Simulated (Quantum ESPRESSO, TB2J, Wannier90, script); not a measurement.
# FeNi: do exchange couplings predict the energies of magnetic orders?, part 2 of 2

Aim: exchange couplings of FeNi from a Wannier model, and a test of them on the energies of other orders.

Quantum ESPRESSO, Wannier90 and TB2J; PBE, plane waves, collinear spins.

So far. Step 2 (The magnetic state): The run ends ferromagnetic, in the typed pattern.

## (7) Couplings by TB2J, mesh 11×11×7

TB2J builds Green's functions from the two spin models and rotates the on-site exchange splitting of each magnetic atom.

Run with:

```bash
$ OMP_NUM_THREADS=1 wann2J.py --posfile POSCAR --efermi 18.5868 --kmesh 11 11 7 --elements Fe Ni --prefix_up w_up --prefix_down w_dn --emin -10.2 --nz 60 --rcut 8 --np 1 --output_path TB2J_results > tb2j.out
```

Numbers of over 12 decimals in the logs are rounded to 6 here.

The program printed:

```text
TB2J version 0.9.22
Copyright (C) 2018-2026  TB2J group.
This software is distributed with the 2-Clause BSD License, without any warranty. For more details, see the LICENSE file delivered with this software.
Reading atomic structure from file ./POSCAR.
Reading Wannier90 hamiltonian: spin up.
Reading Wannier90 hamiltonian: spin down.
Starting to calculate exchange.
Using CPU for calculation.
starting to prepare eigenvalues and eigenvectors for 847 k-points...
Finished preparing eigenvalues and eigenvectors.
starting to prepare eigenvalues and eigenvectors for 847 k-points...
Finished preparing eigenvalues and eigenvectors.
A gap is found at -9.554741, set emin to it.
Green's function Calculation started.
All calculation finished. The results are in TB2J_results directory.
```

The first shells (meV; mean, least and largest); the sums below use all pairs:

| pair | distance (Å) | pairs | mean | least | largest |
| --- | --- | --- | --- | --- | --- |
| Fe-Ni | 2.442 | 8 | 36.0 | 22.9 | 45.2 |
| Fe-Fe | 2.448 | 4 | -7.13 | -10.7 | -3.61 |
| Ni-Ni | 2.448 | 4 | -46.8 | -57.4 | -36.2 |
| Fe-Ni | 2.797 | 8 | 3.71 | -3.61 | 12.9 |
| Fe-Fe | 2.874 | 2 | 13.2 | 13.2 | 13.2 |
| Ni-Ni | 2.874 | 2 | 52.7 | 52.7 | 52.7 |
| Fe-Fe | 3.949 | 2 | 2.45 | 2.45 | 2.45 |
| Ni-Ni | 3.949 | 2 | -8.92 | -8.92 | -8.92 |

A run on the coarser mesh 7×7×5 gave 36.4 meV for the first shell, close to this value; farther shells can move more.

## (8) Order with parallel moments ++

Each order is converged on its own, with no rigid moments, to test what the couplings predict.

order.in

```
&control
  calculation = 'scf', prefix = 'w', outdir = './tmp', pseudo_dir = './pseudo'
/
&system
  ibrav = 0, nat = 2, ntyp = 2
  ecutwfc = 66
  occupations = 'smearing', smearing = 'mp', degauss = 0.009996
  nspin = 2
  starting_magnetization(1) = 0.262
  starting_magnetization(2) = 0.083
/
&electrons
  conv_thr = 1e-07, mixing_beta = 0.25, mixing_mode = 'local-TF', electron_maxstep = 100
/
CELL_PARAMETERS angstrom
 1.43701600 -1.98131200 0.00000000
 1.43701600 1.98131200 0.00000000
 0.00000000 0.00000000 3.94928800
ATOMIC_SPECIES
 Fe 1.0 Fe.upf
 Ni 1.0 Ni.upf
ATOMIC_POSITIONS crystal
 Fe 0.00000000 0.00000000 0.00000000
 Ni 0.50000000 0.50000000 0.50000000
K_POINTS automatic
 13 13 8 0 0 0
```

Run with:

```bash
$ OMP_NUM_THREADS=1 mpirun -n 4 pw.x -nk 4 -in order.in > order.out
```

The program printed:

```text
[excerpt: banner, timings and solver notes left out]
[banner, memory and clock lines left out]
     bravais-lattice index     =            0
     lattice parameter (alat)  =       4.6252  a.u.
     unit-cell volume          =     151.7609 (a.u.)^3
     number of atoms/cell      =            2
     number of atomic types    =            2
     number of electrons       =        34.00
[...]
xc contribution           =     -78.38813957 Ry
     ewald contribution        =    -394.91582774 Ry
     total magnetization       =     3.34 Bohr mag/cell
     absolute magnetization    =     3.62 Bohr mag/cell
     convergence has been achieved in  10 iterations
     XML data file, charge density, pseudopotentials, collected wavefunctions
                                        0.00s GPU  (    3691 calls)
                                        0.00s GPU  (    3691 calls)
[key lines of the parts left out:]
!    total energy              =    -586.07522033 Ry
the Fermi energy is    18.5873 ev
```

The job ended after 35 s (4 MPI ranks; 2.3 min of CPU time).

The typed signs were kept, and the largest moment is 2.73 μB.

## (9) Order antiferro q=(1/2,1/2,0) +−+−

The next order is run with the same settings on a mesh of roughly like spacing.

order.in

```
&control
  calculation = 'scf', prefix = 'w', outdir = './tmp', pseudo_dir = './pseudo'
/
&system
  ibrav = 0, nat = 4, ntyp = 4
  ecutwfc = 66
  occupations = 'smearing', smearing = 'mp', degauss = 0.009996
  nspin = 2
  starting_magnetization(1) = 0.262
  starting_magnetization(2) = -0.262
  starting_magnetization(3) = 0.083
  starting_magnetization(4) = -0.083
/
&electrons
  conv_thr = 1e-07, mixing_beta = 0.25, mixing_mode = 'local-TF', electron_maxstep = 100
/
CELL_PARAMETERS angstrom
 2.87403200 -3.96262400 0.00000000
 2.87403200 0.00000000 0.00000000
 0.00000000 0.00000000 3.94928800
ATOMIC_SPECIES
 Fe1 1.0 Fe.upf
 Fe2 1.0 Fe.upf
 Ni1 1.0 Ni.upf
 Ni2 1.0 Ni.upf
ATOMIC_POSITIONS crystal
 Fe1 0.00000000 0.00000000 0.00000000
 Fe2 0.50000000 0.00000000 0.00000000
 Ni1 0.00000000 0.50000000 0.50000000
 Ni2 0.50000000 0.50000000 0.50000000
K_POINTS automatic
 8 16 8 0 0 0
```

The program printed:

```text
[excerpt: banner, timings and solver notes left out]
[banner, memory and clock lines left out]
     bravais-lattice index     =            0
     lattice parameter (alat)  =       9.2505  a.u.
     unit-cell volume          =     303.5218 (a.u.)^3
     number of atoms/cell      =            4
     number of atomic types    =            4
     number of electrons       =        68.00
[...]
xc contribution           =    -156.66081620 Ry
     ewald contribution        =    -789.83165547 Ry
     total magnetization       =     0.00 Bohr mag/cell
     absolute magnetization    =     5.85 Bohr mag/cell
     convergence has been achieved in  13 iterations
     XML data file, charge density, pseudopotentials, collected wavefunctions
                                        0.00s GPU  (    4256 calls)
                                        0.00s GPU  (    4256 calls)
[key lines of the parts left out:]
!    total energy              =   -1172.09288811 Ry
the Fermi energy is    18.6928 ev
```

Run time: 3 min. Hardware: 4 MPI ranks; 12 min of CPU time.

The typed signs were kept, and the largest moment is 2.40 μB.

## (10) Prediction against energy

With E = −Σ J e·e over ordered pairs, the couplings give each order's energy by summing J times the product of the signs. Wavevectors q are fractions of the reciprocal vectors of the primitive cell. Both columns are counted from the first order, in meV a magnetic atom.

| order | largest moment (μB) | self-consistent | from the couplings |
| --- | --- | --- | --- |
| ferro ++ | 2.73 | 0.0 | 0.0 |
| antiferro q=(1/2,1/2,0) +−+− | 2.40 | 195.8 | -237.5 |

## (11) What came out

```yaml
energy_of_antiferro_q_1_over_2_1_over_2_0_above_the_first_order: 195.8 meV self-consistent, -237.5 meV from the couplings
```

**Reading.** For antiferro q=(1/2,1/2,0) +−+− the couplings predict -237.5 meV and the self-consistent runs give 195.8 meV, the opposite sign. The moment changes from 2.73 to 2.40 μB, so the two orders aren't linked by a rigid rotation alone. Of the orders run, ferro ++ lies lowest, which the couplings don't find. Bonds that symmetry makes equal differ by up to 39 % of the largest coupling, so the Wannier model or TB2J's handling of it breaks the symmetry, and the couplings are unreliable; the predicted energies can change with the choice among symmetry-equal directions of an order. The couplings reach to 7.9 Å, describe small rotations about one state, and rest on the on-site splitting alone; TB2J also has known faults with misplaced Wannier centres. Not compared: antiferro q=(0,1/2,0) +−+− (left its typed signs). Further orders were not tried. The cell comes from a database of computed structures and need not be a phase that has been made.

[Logs and program files are shortened in this print: banners, set-up blocks, solver, clock and traceback lines can be left out without a mark of their own.]

[Logs are printed without paths, hosts, clocks, repeated set-up lines and the standing remarks that a program may print on its own settings, such as how far it seeks lower states.]

[Hosts, paths, dates, database ids (printed as entryN), source tags and the programs' standing remarks are cut or masked in the printed files.]

[Where a cell is said to come from a database of computed structures, the database is the Materials Project.]

[Lattice constants of own cells that a recipe calls measured were typed without a cited source.]

[This study's Quantum ESPRESSO runs used version 7.5.]
